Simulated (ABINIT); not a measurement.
Entries from a set of simulations; values are calculated unless marked as measured.

### BAs (F-43m): third-order response

The structure is cubic, space group F-43m (No. 216). The conventional cell has a = 4.732 Å, b = 4.732 Å, c = 4.732 Å, α = 90.00°, β = 90.00°, γ = 90.00°. Nearest to B lie 4 As at 2.05 Å. As has 4 B at 2.05 Å nearest. Farther neighbours are not listed.

| Item | Value |
| --- | --- |
| method | DFT LDA, scalar-relativistic, plane waves, PseudoDojo norm-conserving pseudopotentials |
| program | ABINIT 10.8.3 |
| settings of one run | cutoff 34 Ha, 8×8×8 k-mesh, nonlocal form Legendre, fixed occupations, q point (0, 0, 0), field response on, Raman on, tolvrs 1.00e-10 |
| notes | The program’s warnings: input ival=0 not equal disk file ival=9
. The base run prints -18 GPa, mostly the error of a finite basis; the relaxation, with a smoothed and higher cutoff, had brought the cell to rest. An error of this size shows a cutoff that is short for these files. These are harmonic frequencies at zero temperature: anharmonic shifts and linewidths and thermal expansion are left out. |
| space group after relaxation | F-43m |
| volume per atom | 13.2 Å³ |
| highest optical zone-centre mode (no LO-TO term) | 700.3 cm⁻¹ |
| highest mode moved by the LO-TO term | 704.5 cm⁻¹ |
| mean high-frequency dielectric constant | 9.59 |
| largest Born charge in size (third of the trace) | 0.533 e |
| mean static dielectric constant | 9.71 |
| imaginary optical modes at the zone centre (no q mesh in this session) | none |

The largest Raman activity of BAs (F-43m) lies at 700 cm⁻¹ and the strongest infrared line at 700 cm⁻¹ (transverse modes). At the LDA level the optical modes of BAs (F-43m) at the zone centre (no LO-TO term) lie at 700 cm⁻¹.

Wall times in the study that this comes from, which may hold more runs than are used here (ABINIT, LDA, BAs, 2 atoms), on shared hosts:

| run | k-mesh | cutoff | hardware | runs | wall time |
| --- | --- | --- | --- | --- | --- |
| single point | 6×6×6 | 34 Ha | 4 MPI ranks of Arm Neoverse V1 | 1 | 5.7 s |
| relax cell and atoms | 10×10×10 | 42 Ha | 4 MPI ranks of Arm Neoverse V1 | 1 | 74 s |
| single point | 8×8×8 | 34 Ha | 4 MPI ranks of Arm Neoverse V1 | 1 | 16 s |
| non-self-consistent bands | 12×12×12 | 34 Ha | 4 MPI ranks of Arm Neoverse V1 | 1 | 11 s |
| zone-centre linear response | 8×8×8 | 34 Ha | 4 MPI ranks of Arm Neoverse V1 | 1 | 24 min |
| zone-centre analysis | 8×8×8 | 34 Ha | 1 thread of Arm Neoverse V1 | 2 | 0.78 to 0.8 s each |

Each time is that of one step. Some steps read the files of earlier runs, which need not all be listed here.

[Hosts, paths, dates, database ids (printed as entryN), source tags and the programs' standing remarks are cut or masked in the printed files.]
